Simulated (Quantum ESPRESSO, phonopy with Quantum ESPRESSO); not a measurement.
# CdS (Hawleyite): linear response and finite displacements, part 2 of 4

Aim: phonons of CdS (Hawleyite) by perturbation theory and by displaced supercells.

Quantum ESPRESSO 7.5; DFT LDA, scalar-relativistic, plane waves, GBRV ultrasoft pseudopotentials.

So far. Step 4 (Relaxing the cell and atoms): Little changed from the start: no atom moved by 0.005 Å and no cell edge by 0.1 %. Step 5 (Self-consistent run for the response): The cell stands at -0.021 GPa, close enough for phonons. The relaxed cell has a = 5.762 Å (conventional setting).

### 6. Linear response on the mesh

Linear response treats each wavevector in the unit cell, with no supercell; the 2×2×2 mesh fixes the range of the force constants to be had.

File ph.in:

```
phonons
&inputph
   prefix = 'x'
   outdir = './tmp'
   fildyn = 'x.dyn'
   tr2_ph = 1.0d-18
   epsil = .true.
   ldisp = .true.
   nq1 = 2
   nq2 = 2
   nq3 = 2
/
```

Started as:

```sh
> OMP_NUM_THREADS=1 mpirun -n 4 ph.x -nk 4 -in ph.in > ph.out
```

Numbers of over 12 decimals in the logs are rounded to 6 here.

The program printed:

```text
[banners, grids, parts of the stress and lines that vanish by symmetry left out]
[banner, memory and clock lines left out]
Program PHONON v.7.5

     ./tmp/x.save/

     IMPORTANT: XC functional enforced from input :
     Exchange-correlation= PZ
                           (   1   1   0   0   0   0   0)
     Any further DFT definition will be discarded
     Please, verify this is what you really want

     G-vector sticks info

     Check: negative core charge=   -0.000002

     negative rho (up, down):  2.144E-02 0.000E+00
     Reading collected, re-writing distributed wavefunctions in ./tmp/

     Dynamical matrices for ( 2, 2, 2)  uniform grid of q-points
     (   3 q-points):
       N         xq(1)         xq(2)         xq(3)
       1   0.000000000   0.000000000   0.000000000
       2   0.353553391  -0.353553391   0.353553391
       3   0.000000000  -0.707106781   0.000000000

     Number and degeneracy of irreps per q-point
       N         xq(1)         xq(2)         xq(3)   N irreps
       1   0.000000000   0.000000000   0.000000000       2
        3   3
       2   0.353553391  -0.353553391   0.353553391       4
        1   1   2   2
       3   0.000000000  -0.707106781   0.000000000       4
[...]
Calculation of q =    0.0000000   0.0000000   0.0000000

     phonons

     bravais-lattice index     =            0
     lattice parameter (alat)  =       7.6994  a.u.
     unit-cell volume          =     322.7393 (a.u.)^3
     number of atoms/cell      =            2
     number of atomic types    =            2
     kinetic-energy cut-off    =      40.0000  Ry
     charge density cut-off    =     240.0000  Ry
     convergence threshold     =      1.0E-18
     beta                      =       0.7000
     number of iterations used =            4
     Exchange-correlation= PZ
                           (   1   1   0   0   0   0   0)

     celldm(1)=    7.69938  celldm(2)=    0.00000  celldm(3)=    0.00000
     celldm(4)=    0.00000  celldm(5)=    0.00000  celldm(6)=    0.00000

     crystal axes: (cart. coord. in units of alat)
               a(1) = ( -0.7071  0.0000  0.7071 )
               a(2) = (  0.0000  0.7071  0.7071 )
               a(3) = ( -0.7071  0.7071  0.0000 )

     reciprocal axes: (cart. coord. in units 2 pi/alat)
               b(1) = ( -0.7071 -0.7071  0.7071 )
               b(2) = (  0.7071  0.7071  0.7071 )
               b(3) = ( -0.7071  0.7071 -0.7071 )

     Atoms inside the unit cell:

     Cartesian axes

     site n.  atom      mass           positions (alat units)
        1  Cd    112.4140   tau(    1) = (    0.00000    0.00000    0.00000  )
        2  S      32.0600   tau(    2) = (   -0.35355    0.35355    0.35355  )

     Computing dynamical matrix for
                    q = (   0.0000000   0.0000000   0.0000000 )

     25 Sym.Ops. (with q -> -q+G )

     G cutoff =  360.3817  (  20179 G-vectors)     FFT grid: ( 40, 40, 40)
     G cutoff =  240.2545  (  11017 G-vectors)  smooth grid: ( 32, 32, 32)
     number of k points=    29

     PseudoPot. # 1 for Cd read from file:
     ./pseudo/Cd.upf
     Pseudo is Ultrasoft + core correction, Zval = 12.0

     PseudoPot. # 2 for S  read from file:
     ./pseudo/S.upf
     Pseudo is Ultrasoft + core correction, Zval =  6.0

     Mode symmetry, T_d (-43m)  point group:

     Electric field:
     Dielectric constant
     Born effective charges in two ways

     Atomic displacements:
     There are    2 irreducible representations

     Representation     1      3 modes -  To be done

     Representation     2      3 modes -  To be done

     Alpha used in Ewald sum =   2.4000

     negative rho (up, down):  2.144E-02 0.000E+00

     Electric Fields Calculation

      iter #   1   av.it.:   8.4
      thresh= 1.000E-02 alpha_mix =  0.700 |ddv_scf|^2 =  1.944E-07

      [... iterations left out ...]
      iter #   8   av.it.:  16.7
      thresh= 8.504E-10 alpha_mix =  0.700 |ddv_scf|^2 =  3.711E-19

     End of electric fields calculation

          Dielectric constant in cartesian axis

          (       7.676866540      -0.000000000       0.000000000 )
          (      -0.000000000       7.676866540       0.000000000 )
          (       0.000000000      -0.000000000       7.676866540 )

          Effective charges (d Force / dE) in cartesian axis without acoustic sum rule applied (asr)

           atom    1  Cd    Mean Z*:        2.18226
      Ex  (        2.18226        0.00000       -0.00000 )
      Ey  (        0.00000        2.18226       -0.00000 )
      Ez  (       -0.00000       -0.00000        2.18226 )
           atom    2  S     Mean Z*:       -2.20129
      Ex  (       -2.20129        0.00000        0.00000 )
      Ey  (        0.00000       -2.20129       -0.00000 )
      Ez  (        0.00000       -0.00000       -2.20129 )

          Effective charges Sum: Mean:       -0.01903
             -0.01903        0.00000       -0.00000
              0.00000       -0.01903       -0.00000
             -0.00000       -0.00000       -0.01903

          Effective charges (d Force / dE) in cartesian axis with asr applied:
           atom    1  Cd    Mean Z*:        2.19178
      E*x (        2.19178        0.00000       -0.00000 )
      E*y (        0.00000        2.19178        0.00000 )
      E*z (       -0.00000       -0.00000        2.19178 )
           atom    2  S     Mean Z*:       -2.19178
      E*x (       -2.19178       -0.00000        0.00000 )
      E*y (       -0.00000       -2.19178       -0.00000 )
      E*z (        0.00000        0.00000       -2.19178 )

     Representation #   1 modes #   1   2   3

     Self-consistent Calculation

      iter #   1   av.it.:   7.1
      thresh= 1.000E-02 alpha_mix =  0.700 |ddv_scf|^2 =  1.721E-07

      [... iterations left out ...]
      iter #   8   av.it.:  17.5
      thresh= 4.859E-10 alpha_mix =  0.700 |ddv_scf|^2 =  6.576E-20

     End of self-consistent calculation

     Convergence has been achieved

     Representation #   2 modes #   4   5   6

     Self-consistent Calculation

[...]
[... iterations left out ...]
[...]
End of self-consistent calculation

     Convergence has been achieved

     Number of q in the star =    1
     List of q in the star:
[...]
Dielectric constant in cartesian axis

          (       7.676866540      -0.000000000       0.000000000 )
          (      -0.000000000       7.676866540       0.000000000 )
          (       0.000000000      -0.000000000       7.676866540 )

          Effective charges (d Force / dE) in cartesian axis without acoustic sum rule applied (asr)

           atom    1  Cd    Mean Z*:        2.18226
      Ex  (        2.18226        0.00000       -0.00000 )
      Ey  (        0.00000        2.18226       -0.00000 )
      Ez  (       -0.00000       -0.00000        2.18226 )
           atom    2  S     Mean Z*:       -2.20129
      Ex  (       -2.20129        0.00000        0.00000 )
      Ey  (        0.00000       -2.20129       -0.00000 )
      Ez  (        0.00000       -0.00000       -2.20129 )

          Effective charges Sum: Mean:       -0.01903
             -0.01903        0.00000       -0.00000
              0.00000       -0.01903       -0.00000
             -0.00000       -0.00000       -0.01903

          Effective charges (d Force / dE) in cartesian axis with asr applied:
           atom    1  Cd    Mean Z*:        2.19178
      E*x (        2.19178        0.00000       -0.00000 )
      E*y (        0.00000        2.19178        0.00000 )
      E*z (       -0.00000       -0.00000        2.19178 )
           atom    2  S     Mean Z*:       -2.19178
      E*x (       -2.19178       -0.00000        0.00000 )
      E*y (       -0.00000       -2.19178       -0.00000 )
      E*z (        0.00000        0.00000       -2.19178 )

          Effective charges (d P / du) in cartesian axis

           atom      1Cd
      Px  (        2.18226        0.00000        0.00000 )
      Py  (        0.00000        2.18226       -0.00000 )
      Pz  (       -0.00000       -0.00000        2.18226 )
           atom      2S
      Px  (       -2.20128       -0.00000       -0.00000 )
      Py  (       -0.00000       -2.20128        0.00000 )
      Pz  (       -0.00000        0.00000       -2.20128 )

     Diagonalizing the dynamical matrix

     q = (    0.000000000   0.000000000   0.000000000 )

 **************************************************************************
     freq (    1) =      -0.241877 [THz] =      -8.068164 [cm-1]
     freq (    2) =      -0.241877 [THz] =      -8.068164 [cm-1]
     freq (    3) =      -0.241877 [THz] =      -8.068164 [cm-1]
     freq (    4) =       7.349610 [THz] =     245.156617 [cm-1]
     freq (    5) =       7.349610 [THz] =     245.156617 [cm-1]
     freq (    6) =       7.349610 [THz] =     245.156617 [cm-1]
 **************************************************************************

     Mode symmetry, T_d (-43m)  point group:

     freq (   1-   3) =         -8.1  [cm-1]   --> T_2  G_15 P_4   I+R
     freq (   4-   6) =        245.2  [cm-1]   --> T_2  G_15 P_4   I+R

     Calculation of q =    0.3535534  -0.3535534   0.3535534
     [... set-up and bands at k+q left out ...]

     Mode symmetry, C_3v (3m)   point group:

     Atomic displacements:
     There are    4 irreducible representations

     Representation     1      1 modes -  To be done

     Representation     2      1 modes -  To be done

[...]
Message from routine init_vloc:
     Interpolation table for Vloc re-allocated

     Alpha used in Ewald sum =   2.4000

     negative rho (up, down):  2.144E-02 0.000E+00

     Representation #   1 mode #   1

     Self-consistent Calculation

[...]
[... iterations left out ...]
[...]
End of self-consistent calculation

     Convergence has been achieved

     Representation #   2 mode #   2

     Self-consistent Calculation

[...]
End of self-consistent calculation

     Convergence has been achieved

     Representation #   3 modes #   3   4

[...]
Convergence has been achieved

     Representation #   4 modes #   5   6

[...]
Convergence has been achieved

     Number of q in the star =    4
     List of q in the star:
[...]
Diagonalizing the dynamical matrix

     q = (    0.353553391  -0.353553391   0.353553391 )

 **************************************************************************
     freq (    1) =       1.194510 [THz] =      39.844575 [cm-1]
     freq (    2) =       1.194510 [THz] =      39.844575 [cm-1]
     freq (    3) =       4.142323 [THz] =     138.173025 [cm-1]
     freq (    4) =       7.949058 [THz] =     265.152022 [cm-1]
     freq (    5) =       7.949058 [THz] =     265.152022 [cm-1]
     freq (    6) =       9.236800 [THz] =     308.106474 [cm-1]
 **************************************************************************

     Mode symmetry, C_3v (3m)   point group:

     freq (   1-   2) =         39.8  [cm-1]   --> E    L_3
     freq (   3-   3) =        138.2  [cm-1]   --> A_1  L_1
     freq (   4-   5) =        265.2  [cm-1]   --> E    L_3
     freq (   6-   6) =        308.1  [cm-1]   --> A_1  L_1

     Calculation of q =    0.0000000  -0.7071068   0.0000000
     [... set-up and bands at k+q left out ...]

     Mode symmetry, D_2d (-42m) point group:

     Atomic displacements:
     There are    4 irreducible representations

[...]
Representation     3      2 modes -  To be done

     Representation     4      2 modes -  To be done

     Alpha used in Ewald sum =   2.4000

     negative rho (up, down):  2.144E-02 0.000E+00

     Representation #   1 mode #   1

[...]
Convergence has been achieved

     Representation #   2 mode #   2

[...]
Convergence has been achieved

     Representation #   3 modes #   3   4

     Self-consistent Calculation

[...]
[... iterations left out ...]
[...]
End of self-consistent calculation

     Convergence has been achieved

     Representation #   4 modes #   5   6

     Self-consistent Calculation

      iter #   1   av.it.:   7.4
      thresh= 1.000E-02 alpha_mix =  0.700 |ddv_scf|^2 =  7.897E-06

      [... iterations left out ...]
      iter #   8   av.it.:  16.3
      thresh= 1.129E-09 alpha_mix =  0.700 |ddv_scf|^2 =  3.937E-19

     End of self-consistent calculation

     Convergence has been achieved

     Number of q in the star =    3
     List of q in the star:
[...]
2   0.000000000   0.000000000  -0.707106781
          3  -0.707106781   0.000000000  -0.000000000

     Diagonalizing the dynamical matrix

     q = (    0.000000000  -0.707106781   0.000000000 )

 **************************************************************************
     freq (    1) =       1.550832 [THz] =      51.730199 [cm-1]
     freq (    2) =       1.550832 [THz] =      51.730199 [cm-1]
     freq (    3) =       4.537709 [THz] =     151.361693 [cm-1]
     freq (    4) =       8.618363 [THz] =     287.477644 [cm-1]
     freq (    5) =       8.618363 [THz] =     287.477644 [cm-1]
     freq (    6) =       8.897046 [THz] =     296.773508 [cm-1]
 **************************************************************************

     Mode symmetry, D_2d (-42m) point group:

     freq (   1-   2) =         51.7  [cm-1]   --> E    X_5  W_3
     freq (   3-   3) =        151.4  [cm-1]   --> B_2  X_3  W_2
     freq (   4-   5) =        287.5  [cm-1]   --> E    X_5  W_3
     freq (   6-   6) =        296.8  [cm-1]   --> A_1  X_1  W_1
```

Wall time 3.2 min (4 MPI ranks of Arm Neoverse V2, shared host).

Read from the output:

```
miss of the charge sum rule                                        : 0.01903 e
largest acoustic frequency at the zone centre before the sum rule  : -8.07 cm⁻¹
highest optical zone-centre mode (no LO-TO term)                   : 245.2 cm⁻¹
lowest optical zone-centre mode                                    : 245.2 cm⁻¹
mean high-frequency dielectric constant                            : 7.677
largest Born charge in size (third of the trace)                   : 2.201 e
lowest mode on the q mesh (acoustic ones at the zone centre apart) : 39.84 cm⁻¹
```

Frequencies (cm⁻¹) at each irreducible wavevector; negative means imaginary. Frequencies by wavevector:

| q (fractions) | star | mode 1 | mode 2 | mode 3 | mode 4 | mode 5 | mode 6 |
| --- | --- | --- | --- | --- | --- | --- | --- |
| 0 0 0 | 1 | -8.07 | -8.07 | -8.07 | 245.2 | 245.2 | 245.2 |
| 0 0 -0.5 | 4 | 39.84 | 39.84 | 138.2 | 265.1 | 265.1 | 308.1 |
| 0 -0.5 -0.5 | 3 | 51.73 | 51.73 | 151.4 | 287.5 | 287.5 | 296.8 |

Born charge (rows field, columns displacement), before the sum rule (e), principal values of the symmetric part by kind of site:

| atom | atoms with these values | low | middle | high | mean |
| --- | --- | --- | --- | --- | --- |
| Cd1 | 1 | 2.18 | 2.18 | 2.18 | 2.18 |
| S2 | 1 | -2.20 | -2.20 | -2.20 | -2.20 |

In full for S2:

```
-2.20  0.00  0.00
 0.00 -2.20  0.00
 0.00  0.00 -2.20
```

High-frequency dielectric tensor:

```
7.68 0.00 0.00
0.00 7.68 0.00
0.00 0.00 7.68
```

The acoustic modes at Γ come out as far as 8.1 cm⁻¹ from zero, where they should vanish, a small numerical error; the Born charges miss their sum rule by 0.019 e, which is good.

### 7. Force constants in real space

The dynamical matrices of the mesh are Fourier-transformed to force constants in real space, after the long-range dipole part is taken out.

File q2r.in:

```
&input
   fildyn = 'x.dyn'
   zasr = 'simple'
   flfrc = 'x.fc'
/
```

Started as:

```sh
> q2r.x < q2r.in > q2r.out
```

The program printed:

```text
[banners, grids, parts of the stress and lines that vanish by symmetry left out]
[banner, memory and clock lines left out]
Program Q2R v.7.5

  reading grid info from file x.dyn0

  reading force constants from file x.dyn1
 macroscopic fields = T
   7.67687  -0.00000   0.00000
  -0.00000   7.67687  -0.00000
[...]
na=            1
[...]
na=            2
[...]
0.00000  -2.20129  -0.00000
   0.00000  -0.00000  -2.20129
  alpha Ewald:    1.501591
  nqs=            1
 q=   0.00000000  0.00000000  0.00000000
  reading force constants from file x.dyn2
  alpha Ewald:    1.501591
  nqs=            4
 q=   0.35355339 -0.35355339  0.35355339
[...]
reading force constants from file x.dyn3
  alpha Ewald:    1.501591
  nqs=            3
[...]
q=   0.00000000  0.00000000 -0.70710678
 q=  -0.70710678  0.00000000 -0.00000000

      q-space grid ok, #points =    8

      fft-check warning: sum of imaginary terms = 7.975076E-10
```

Run time: 0.45 s. Hardware: 1 thread.

### 8. Dispersion

From the force constants any wavevector is cheap; points of the mesh come back as solved, but for the sum rule and, in polar crystals, the LO-TO term at Γ; the rest is interpolation.

File matdyn.in:

```
&input
   asr = 'simple'
   flfrc = 'x.fc'
   flfrq = 'x.freq'
   flvec = 'x.modes'
   q_in_band_form = .true.
   q_in_cryst_coord = .true.
/
8
  0.0000000   0.0000000   0.0000000  12  ! GAMMA
  0.0000000   0.5000000   0.5000000  12  ! X
  0.0000000   0.6250000   0.3750000   1  ! U
 -0.3750000   0.3750000  -0.0000000  12  ! K
  0.0000000   0.0000000   0.0000000  12  ! GAMMA
 -0.0000000   0.5000000   0.0000000  12  ! L
 -0.2500000   0.5000000   0.2500000  12  ! W
  0.0000000   0.5000000   0.5000000   1  ! X
```

Started as:

```sh
> matdyn.x -in matdyn.in > matdyn.out
```

The program printed:

```text
[banner, memory and clock lines left out]
Program MATDYN v.7.5

 mass for atomic type   1 not given; uses mass from file x.fc
 mass for atomic type   2 not given; uses mass from file x.fc
```

Run time: 0.46 s. Hardware: 1 thread.

Numbers from this step:

| Quantity | Value |
| --- | --- |
| lowest frequency on the path | 0 cm⁻¹ |

Matdyn.x, sum rule simple. Phonon branches along the path, in cm⁻¹:

| point | branch 1 | branch 2 | branch 3 | branch 4 | branch 5 | branch 6 |
| --- | --- | --- | --- | --- | --- | --- |
| Γ | 0 | 0 | 0 | 245 | 245 | 293 |
| halfway | 38 | 38 | 109 | 266 | 266 | 294 |
| X | 52 | 52 | 152 | 288 | 288 | 297 |
| halfway | 52 | 64 | 148 | 286 | 287 | 297 |
| U | 50 | 84 | 138 | 281 | 286 | 299 |
| jump to K | 50 | 84 | 138 | 281 | 286 | 299 |
| halfway | 34 | 66 | 104 | 258 | 268 | 297 |
| Γ | 0 | 0 | 0 | 245 | 245 | 293 |
| halfway | 30 | 30 | 103 | 255 | 255 | 299 |
| L | 41 | 41 | 138 | 265 | 265 | 308 |
| halfway | 49 | 79 | 132 | 274 | 277 | 303 |
| W | 64 | 85 | 134 | 282 | 289 | 298 |
| halfway | 58 | 68 | 144 | 284 | 288 | 297 |
| X | 52 | 52 | 152 | 288 | 288 | 297 |

The phonon branches as a text plot (rows in cm⁻¹):

```
    302 |         ****************        ***********************
    289 |********* *********      ********              *********
    276 |       ***      *******                     ********
    263 |     **              ****           ********
    250 |*****                   ************
    238 |
    225 |
    212 |
    199 |
    186 |
    173 |
    161 |
    148 |          ******                                    ****
    135 |        **      ***                   **************
    122 |       *           ***               *
    109 |      *               **           **
     96 |     *           ***    *         *
     83 |    *           *   **   *                   *******
     71 |               *      **         *          *       *
     58 |   *       *****        * *     *          *  **********
     45 |  *    ****     ******   * *   *       *******
     32 |    ***               *** *       *****
     19 | ***                     *****  **
      6 |**                         *****
         Γ           X  U|K            Γ         L        W     X
```

All branches are real along the path.

[end of part 2 of 4]

[Host names and launcher messages were left out of these logs when they were recorded.]

[Logs are printed without paths, hosts, clocks, repeated set-up lines and the standing remarks that a program may print on its own settings, such as how far it seeks lower states.]

[Hosts, paths, dates, database ids (printed as entryN), source tags and the programs' standing remarks are cut or masked in the printed files.]
